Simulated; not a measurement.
# Polarisability and absorbance of two-dimensional GaO (model structure)

Wanted: the polarisability per area and the absorbance of a GaO (model structure) sheet. The cell was made here by substitution or stacking, whether or not such a phase is known. The cell given below was relaxed beforehand with the program.

Calculated with an electronic-structure code; DFT, PBE, plane-wave PAW, default files, scalar-relativistic, independent-particle optical response without local fields.

## Step 1: Set-up

The cell holds 4 atoms: 2 Ga and 2 O. Its edges and angles: a = 3.099 Å, b = 5.368 Å, c = 31.662 Å, α = 90.0°, β = 90.0°, γ = 30.0°. All S replaced by O in a single layer of GaS. Vacuum lies along c.

## Step 2: Ground state and bands

The self-consistent density comes first; it also tells whether there is a gap, which decides the occupations and the need for a Drude term.

This step: DFT, PBE, plane-wave PAW, default files, scalar-relativistic, ground state.

File input.yaml:

```yaml
crystal:
  lattice:
    - [3.0992659771, 0.0, 0.0]
    - [4.6488989657, 2.6840430693, 0.0]
    - [0.0, 0.0, 31.661982814]
  atoms:
    - { symbol: Ga, position: [0.0, 0.0, 0.3656518368] }
    - { symbol: Ga, position: [0.0, 0.0, 0.2865498943] }
    - { symbol: O, position: [0.0, 0.6666666667, 0.3887816234] }
    - { symbol: O, position: [0.0, 0.6666666667, 0.2634201076] }
  periodic: [true, true, false]
kpoints:
  mp_grid: { grid: [17, 17, 1] }
  band_path:
    path:
      - [0.0, 0.0, 0.0]
      - [0.0, -0.5, 0.0]
      - [0.33333333, 0.0, 0.0]
      - [0.0, 0.0, 0.0]
    npoints: 20
scf:
  occupations: { method: fermi_dirac, width: 0.05 }
  n_extra_bands: 8
hamiltonian:
  xc: pbe
  pseudopotentials: { kind: paw }
output:
  forces: true
  stress: true
  populations: true
  write_bands: true
  write_density: true
  write_potential: true
  elf: true
  volumetric_format: npy
```

Launch:

```console
dft run input.yaml --threads 4 --pin off --max-ram 8192MiB --backend cpu --events-out ev --progress --plain --runs-dir out
```

Numbers of over 12 decimals in the logs are rounded to 6 here.

Log:

```text
scf.n_extra_bands = 8 over 19 filled bands (N_el = 38.0): the run solves 27 bands
Engine: dft, x86_64-unknown-linux-gnu
Pseudopotentials: kind: paw
Pseudopotential: Ga, paw, valence charge 13, recommended cutoff 420 eV (normal), Ga.paw
Pseudopotential: O, paw, valence charge 6, recommended cutoff 420 eV (normal), O.paw
Functional definition: PBE
  parameter kappa = 0.804
  parameter beta = 0.066725
  exchange = pbe_x(kappa = kappa, mu = beta*pi^2/3)
  correlation = pbe_c(beta = beta)
Crystal: 4 atoms, lattice volume = 263.382 Å³
Basis set: ecut = 420 eV, 5109 PW (Γ), exchange–correlation on 48×72×432 points (8 copies of the dense FFT grid, shifted against one another)
Bands: 27, of which v1, the nominal top of the filled ones, is band 19 counted from 1 (18 counted from 0)
Symmetry: 12 space group operations
Space group: P-6m2 (ITA 187), of the structure as read, at distance tolerance 6.4e-5 Å
k-points: 33 of 289 (time reversal used)
Non-local potential: Ga, projectors of the file, l = 0: 2, l = 1: 2, l = 2: 3, l = 3: 1
Non-local potential: O, projectors of the file, l = 0: 2, l = 1: 2, l = 2: 1
PAW form: soft (Blöchl's): semilocal exchange-correlation on the pseudo side does not see the compensation charge
PAW one-centre angular grid: Ga, 590 points (default); XC on 64 Gauss nodes
PAW one-centre angular grid: O, 110 points (default); XC on 64 Gauss nodes
Initial density: superposition of atomic densities (neutral atoms: chi_scale 0, normalization atom), corrected by the library's trained network
Initial wavefunctions: pseudopotential atomic-orbital guess
Functional: x = pbe(κ = 0.804, μ = 0.219515), c = pbe(β = 0.066725)
SCF iter   1: F=—  HF=-8701.700790 eV  |F-HF|=—  |Δ(HF+E_count)|=         —  Δρ=3.69e-3  dr2=4.40e-2  ethr=1.77e-3  ⟨swp⟩=9.3  Hψ=5692  notcnv=0  defer=16
preconditioner: auto → Resta (q_TF=auto, 1.976 Å⁻¹)  ε∞=1.6  [insulator: Δε(μ)=1.611 eV  Ē_g=17.872 eV  σ=0.050 eV  W_gap=1.00  n_scr=18 (ndim 8)  ℏωp=14.1 eV  f_vac=0.778  D(μ)=0.00/eV (n_scr^D=0)  ε∞_Penn≈1.6  vacuum switching on, ρ_ref=2.3e-2 e/Å³]
SCF iter   2: F=—  HF=-8701.695812 eV  |F-HF|=—  |Δ(HF+E_count)|=   4.98e-3  Δρ=2.83e-3  dr2=1.78e-2  ethr=1.16e-4  ⟨swp⟩=3.2  Hψ=2243  notcnv=0  defer=86
SCF iter   3: F=—  HF=-8701.692002 eV  |F-HF|=—  |Δ(HF+E_count)|=   3.81e-3  Δρ=7.34e-4  dr2=8.59e-4  ethr=4.69e-5  ⟨swp⟩=3.4  Hψ=1686  notcnv=0  defer=86
SCF iter   4: F=—  HF=-8701.692777 eV  |F-HF|=—  |Δ(HF+E_count)|=   7.75e-4  Δρ=9.66e-5  dr2=1.85e-5  ethr=2.26e-6  ⟨swp⟩=2.9  Hψ=1777  notcnv=0  defer=86
SCF iter   5: F=—  HF=-8701.692861 eV  |F-HF|=—  |Δ(HF+E_count)|=   8.40e-5  Δρ=3.13e-5  dr2=1.70e-6  ethr=4.88e-8  ⟨swp⟩=3.4  Hψ=2208  notcnv=0  defer=86
SCF iter   6: F=—  HF=-8701.692865 eV  |F-HF|=—  |Δ(HF+E_count)|=   3.41e-6  Δρ=1.00e-5  dr2=2.00e-7  ethr=4.47e-9  ⟨swp⟩=2.4  Hψ=1544  notcnv=0  defer=86
SCF iter   7: F=-8701.692865 eV  HF=-8701.692865 eV  |F-HF|=2.24e-8  |Δ(HF+E_count)|=   3.18e-7  Δρ=1.80e-6  dr2=4.80e-9  ethr=2.63e-10  ⟨swp⟩=25.2  Hψ=9897  notcnv=0
SCF 1 converged in 7 iterations: F = -8701.692865 eV  dr2 = 4.80e-9
  greatest PAW one-centre occupation: 0.996 electrons in one spin orbital (limit 2), on the Ga atom at site 0 (counted from 0), in its partial waves of l = 2
NSCF: frozen V_eff on 61 k-points
WARN: The output density's exchange-correlation potential varies sharply where the density is thin. Do not read a vacuum level from v_tot or v_xc, or from such a field of the output density. On a cell that repeats whose density bears no net charge and no dipole along the vacuum's axis use v_es (v_loc + v_h of the components); under efield.dipole_correction with no amplitude use v_es + v_field, which holds any externa [...]
SCF converged after 7 iterations
Free energy (F): -8701.692865 eV
Harris-Foulkes:  -8701.692865 eV  (|F-HF|=2.24e-8)
Internal energy: -8701.692865 eV  (E = F + TS)
E sigma→0 (E₀):  -8701.692865 eV
Entropy (-TS):   -0.000000 eV (-0.000 meV/atom)
Fermi energy:    -6.032079 eV
--- Per-component energies (eV) ---
  E_band       = -650.712035
  E_kinetic    = 579.554235
  E_local      = -100240.935737  (includes V_loc(G=0)·N_el)
  E_nonlocal   = 952.754292
  E_hartree    = 49632.991469
  E_xc         = -283.278369
  E_vxc        = -301.336494  (∫ρ·V_xc dr)
  E_paw        = -4301.351763  (= ΣΔE_a)
  E_vpaw       = -906.725504  (= ΣTr[D̂ρ^β])
  E_aug_tail   = 0.004692  (compensation charges beyond the density's cutoff)
  E_ewald      = 44958.568315
  E_smearing   = -0.000000  (= −TS)
  E_closure    = 0.000000  (closes the sum)
  Σ components = -8701.692865   (vs F -8701.692865, Δ=0.00e0)
--- Forces (eV/Å), atoms counted from 1 ---
  atom   1  Ga    -0.00000000    -0.00000000    -0.00477259
  atom   2  Ga    -0.00000000    -0.00000000     0.00477259
  atom   3  O     -0.00000000    -0.00000000     0.00518319
  atom   4  O     -0.00000000    -0.00000000    -0.00518319
  max |Σ_I F_I| component: 1.73e-16 eV/Å
--- 2D stress c σ (N/m, compression-positive) ---
        0.017675      -0.000000       0.000000
       -0.000000       0.017675       0.000000
        0.000000       0.000000       0.000000
  P = ½ c Tr σ = 0.0177 N/m
--- Band table (eV; the first three rows and the last of 33) ---
  k-point 0: bands = [... 15 lower, -8.9161, -8.8782, -8.8782, -7.5198, -5.3390, -2.4170, -0.3006, -0.1653, ... 4 higher]
  k-point 1: bands = [... 15 lower, -9.0678, -8.9556, -8.9145, -7.4398, -5.1286, -2.2787, -0.2393, -0.0907, ... 4 higher]
  k-point 2: bands = [... 15 lower, -9.4561, -9.0672, -9.0172, -7.2872, -4.6156, -1.9146, -0.0585, 0.1332, ... 4 higher]
  k-point 32: bands = [... 15 lower, -11.4611, -9.4542, -8.9984, -6.9524, -3.1931, -1.1538, -0.3809, 0.9556, ... 4 higher]
  the weakly bound empty levels are not read free of the cell's end (no_gap_told)
--- Löwdin populations: 4 sites ---
  site symbol       q [e]
     0     Ga     12.3147
     1     Ga     12.3147
     2      O      6.6204
     3      O      6.6204
  spilling = 0.003416 (of n_electrons = 38.000000)
```

Elapsed: 10 s, on 4 threads of Intel Xeon 6975P-C (Granite Rapids), shared host; peak memory 0.73 GiB.

Numbers from this step:

- free energy: -8701.6929 eV
- Fermi energy: -6.032 eV
- gap by band count: 1.608 eV
- electrons: 38
- symmetry operations: 12
- gap on the path: 1.605 eV
- least direct gap on the path: 2.181 eV

There is a gap, 1.60 eV on the path, so no carriers' term is needed. The cell is left with forces up to 0.01 eV/Å after its relaxation.

Electronic bands along the path, in eV, zero at the Fermi level; v1 is the highest filled band, c1 the lowest empty one:

| point | v4 | v3 | v2 | v1 | c1 | c2 | c3 | c4 |
| --- | --- | --- | --- | --- | --- | --- | --- | --- |
| Γ | -2.88 | -2.85 | -2.85 | -1.49 | 0.69 | 3.62 | 5.73 | 5.87 |
| halfway | -3.54 | -3.45 | -3.36 | -1.00 | 2.86 | 4.44 | 6.16 | 6.71 |
| M | -3.97 | -3.85 | -3.13 | -1.18 | 1.99 | 4.56 | 5.77 | 7.39 |
| halfway | -4.65 | -3.64 | -3.04 | -1.05 | 2.49 | 5.22 | 6.19 | 6.28 |
| K | -5.49 | -3.40 | -2.96 | -0.91 | 2.85 | 4.80 | 5.68 | 7.03 |
| halfway | -3.90 | -3.81 | -3.41 | -0.94 | 3.40 | 4.71 | 5.86 | 7.04 |
| Γ | -2.88 | -2.85 | -2.85 | -1.49 | 0.69 | 3.62 | 5.73 | 5.87 |

Electrostatic potential energy in the cb plane at fractional x = 0.000, with atoms of Ga and O within 0.2 Å of it. With pseudopotentials it is smooth inside the atoms' cores, unlike the true potential.

Values in eV, 8 rows by 16 columns, each cell a mean:
```
  0   0   0   0   0   0  -1 -10 -27 -15 -20 -25  -5   0   0   0
  0   0   0   0   0   0   0 -12 -15  -5  -7 -18  -7   0   0   0
  0   0   0   0   0   0   0 -23 -18  -3  -3 -25 -16   0   0   0
  0   0   0   0   0   0   0 -11 -10  -3  -4 -13  -7   0   0   0
  0   0   0   0   0   0   0  -2  -5  -4  -4  -4  -1   0   0   0
  0   0   0   0   0   0   0  -2  -5  -4  -4  -5  -2   0   0   0
  0   0   0   0   0   0  -1  -5 -17  -8 -11 -15  -3   0   0   0
  0   0   0   0   0   0  -1 -12 -28 -17 -22 -27  -6  -1   0   0
```
Atoms in or near the plane, at fractional coordinates: Ga at (0.37, 0.00), Ga at (0.29, 0.00), O at (0.39, 0.67), O at (0.26, 0.67).

Valence density in the cb plane at fractional x = 0.000, with atoms of Ga and O within 0.2 Å of it. It is the smooth field of the valence electrons, not physical close to the nuclei.

Values in e/Å³, 8 rows by 16 columns, each cell a mean:
```
 0  0  0  0  0  0  0  0  7  1  2  6  0  0  0  0
 0  0  0  0  0  0  0  1  1  0  0  1  1  0  0  0
 0  0  0  0  0  0  0  4  2  0  0  4  2  0  0  0
 0  0  0  0  0  0  0  1  1  0  0  1  1  0  0  0
 0  0  0  0  0  0  0  0  0  0  0  0  0  0  0  0
 0  0  0  0  0  0  0  0  0  0  0  0  0  0  0  0
 0  0  0  0  0  0  0  0  1  0  0  0  0  0  0  0
 0  0  0  0  0  0  0  0 15  1  5 12  0  0  0  0
```
Atoms in or near the plane, at fractional coordinates: Ga at (0.37, 0.00), Ga at (0.29, 0.00), O at (0.39, 0.67), O at (0.26, 0.67).

## Step 3: Spectrum

The spectrum is a sum over vertical transitions between filled and empty bands at the fixed density, so many empty bands are needed.

This step: DFT, PBE, plane-wave PAW, default files, scalar-relativistic, independent-particle optical response without local fields.

input.yaml, the sections that differ from step 2:

```yaml
kpoints:
  mp_grid: { grid: [17, 17, 1] }
scf:
  occupations: { method: fixed }
output:
  optics:
    e_range: [0, 12]
    de: 0.05
    sigma: 0.05
    nscf_kmesh: { grid: [29, 29, 1] }
    bands: { spectra_wanted_up_to: 12 }
# crystal, hamiltonian: as in step 2
```

Log:

```text
[...]
Crystal: 4 atoms, lattice volume = 263.382 Å³
Basis set: ecut = 420 eV, 5109 PW (Γ)
Bands: 23, of which v1, the nominal top of the filled ones, is band 19 counted from 1 (18 counted from 0)
Symmetry: 12 space group operations
[...]
k-points: 33 of 289 (time reversal used)
[...]
SCF iter   1: F=—  HF=-8701.700616 eV  |F-HF|=—  |Δ(HF+E_count)|=         —  Δρ=3.67e-3  dr2=4.36e-2  ethr=1.77e-3  ⟨swp⟩=6.0  Hψ=3742  notcnv=0  defer=61
[...]
SCF iter  10: F=-8701.692884 eV  HF=-8701.692884 eV  |F-HF|=4.91e-11  |Δ(HF+E_count)|=  3.64e-11  Δρ=1.43e-8  dr2=4.48e-13  ethr=1.00e-12  ⟨swp⟩=13.1  Hψ=3671  notcnv=0
SCF 1 converged in 10 iterations: F = -8701.692884 eV  dr2 = 4.48e-13
[...]
NSCF: frozen V_eff on 85 k-points
[...]
output.optics: what the bands over the 46 summed would add to eps1, eps2 and the energy-loss function is held between a lower and an upper bound (9 Lanczos steps). eps1, eps2 and their loss function (loss_summed_bands) are given on every row as the summed bands alone make them. Along an axis, on a row where the two bounds hold the loss function to about 1 % of the greater of itself and 0.5 % of |1/eps|, its cell (loss_completed) is given, with the completed eps1 and eps2 that it is formed of (a cell that is left empty reads nan in the table and null in the record). The two bounds hold it so along every axis on all 241 rows up to 12.000 eV. [rest of the remark cut]
SCF converged after 10 iterations
Free energy (F): -8701.692884 eV
[...]
Internal energy: -8701.692884 eV  (E = F + TS)
E sigma→0 (E₀):  -8701.692884 eV
Fermi energy:    -6.947157 eV
[...]
--- Band table (eV; the first three rows and the last of 33) ---
  k-point 0: bands = [... 15 lower, -8.9158, -8.8780, -8.8780, -7.5196, -5.3387, -2.4166, -0.2982, -0.1638]
  k-point 1: bands = [... 15 lower, -9.0676, -8.9554, -8.9142, -7.4396, -5.1284, -2.2783, -0.2369, -0.0892]
  k-point 2: bands = [... 15 lower, -9.4559, -9.0670, -9.0169, -7.2870, -4.6154, -1.9142, -0.0561, 0.1346]
  k-point 32: bands = [... 15 lower, -11.4609, -9.4540, -8.9982, -6.9522, -3.1928, -1.1535, -0.3806, 0.9558]
```

The job ended after 63 s (4 threads; peak memory 1.9 GiB; 3.2 min of CPU time).

Numbers from this step:

```
static polarisability along x                         : 2.501 Å
onset (0.5 % absorbance, or the direct gap if higher) : 3.107 eV
strongest absorbance peak                             : 3.762 eV
peak absorbance                                       : 18.82 %
least direct gap on the mesh                          : 2.181 eV
bands summed                                          : 46
spectra valid up to                                   : 16.28 eV
program's estimate of the k-sum error in Im epsilon   : 1 %
electrons in the f-sum                                : 11.60
```

The absorbance of the free sheet, E ∥ x or y has structure finer than the step of the table below, so its rows give means over 0.5 eV, whole bins alone (the curve runs from 0 to 12 eV). Peaks (eV: height): 3.75: 18.7, 6.30: 12.8, 8.40: 14.2, 10.30: 12.1, 11.30: 13.8, 11.55: 15.6.

The absorbance of the free sheet, E ∥ x or y by photon energy; means over each step:

| photon energy (eV) | absorbance of the free sheet, E ∥ x or y (%) |
| --- | --- |
| 2.5 | 0 |
| 3.0 | 1.19 |
| 3.5 | 9.79 |
| 4.0 | 9.62 |
| 4.5 | 4.56 |
| 5.0 | 3.51 |
| 5.5 | 4.03 |
| 6.0 | 9.05 |
| 6.5 | 10.9 |
| 7.0 | 10.5 |
| 7.5 | 10.2 |
| 8.0 | 11.8 |
| 8.5 | 11.2 |
| 9.0 | 6.78 |
| 9.5 | 7.92 |
| 10.0 | 11.2 |
| 10.5 | 10.4 |
| 11.0 | 9.13 |
| 11.5 | 12.7 |

The Im polarisability per area, E ∥ x or y has structure finer than the step of the table below, so its rows give means over 0.25 eV, whole bins alone (the curve runs from 0 to 12 eV). Peaks (eV: height): 3.750: 9.75, 6.250: 3.70, 11.550: 2.53.

The Im polarisability per area, E ∥ x or y by photon energy; means over each step:

| photon energy (eV) | Im polarisability per area, E ∥ x or y (Å) |
| --- | --- |
| 2.75 | 0 |
| 3.00 | 0.0744 |
| 3.25 | 3.02 |
| 3.50 | 4.40 |
| 3.75 | 7.37 |
| 4.00 | 3.67 |
| 4.25 | 2.26 |
| 4.50 | 1.64 |
| 4.75 | 1.31 |
| 5.00 | 1.11 |
| 5.25 | 1.12 |
| 5.50 | 1.11 |
| 5.75 | 1.63 |
| 6.00 | 2.77 |
| 6.25 | 3.28 |
| 6.50 | 2.85 |
| 6.75 | 2.76 |
| 7.00 | 2.67 |
| 7.25 | 2.43 |
| 7.50 | 2.38 |
| 7.75 | 2.47 |
| 8.00 | 2.76 |
| 8.25 | 2.66 |
| 8.50 | 2.57 |
| 8.75 | 1.34 |
| 9.00 | 1.34 |
| 9.25 | 1.13 |
| 9.50 | 1.44 |
| 9.75 | 1.85 |
| 10.00 | 1.98 |
| 10.25 | 2.02 |
| 10.50 | 1.71 |
| 10.75 | 1.42 |
| 11.00 | 1.32 |
| 11.25 | 1.88 |
| 11.50 | 2.00 |
| 11.75 | 2.03 |

Re polarisability per area, E ∥ x or y against photon energy:

| photon energy (eV) | Re polarisability per area, E ∥ x or y (Å) |
| --- | --- |
| 0.0 | 2.50 |
| 0.5 | 2.53 |
| 1.0 | 2.60 |
| 1.5 | 2.75 |
| 2.0 | 3.01 |
| 2.5 | 3.53 |
| 3.0 | 5.11 |
| 3.5 | 5.33 |
| 4.0 | -0.761 |
| 4.5 | 0.368 |
| 5.0 | 1.15 |
| 5.5 | 1.93 |
| 6.0 | 2.32 |
| 6.5 | 1.16 |
| 7.0 | 0.514 |
| 7.5 | 0.526 |
| 8.0 | 0.204 |
| 8.5 | -0.961 |
| 9.0 | -0.315 |
| 9.5 | 0.584 |
| 10.0 | -0.0553 |
| 10.5 | -0.430 |
| 11.0 | -0.00343 |
| 11.5 | 0.360 |
| 12.0 | -0.881 |

(Part 1 of 2 ends here.)

[Logs are printed without paths, hosts, clocks, repeated set-up lines and the standing remarks that a program may print on its own settings, such as how far it seeks lower states.]

[Hosts, paths, dates, database ids (printed as entryN), source tags and the programs' standing remarks are cut or masked in the printed files.]
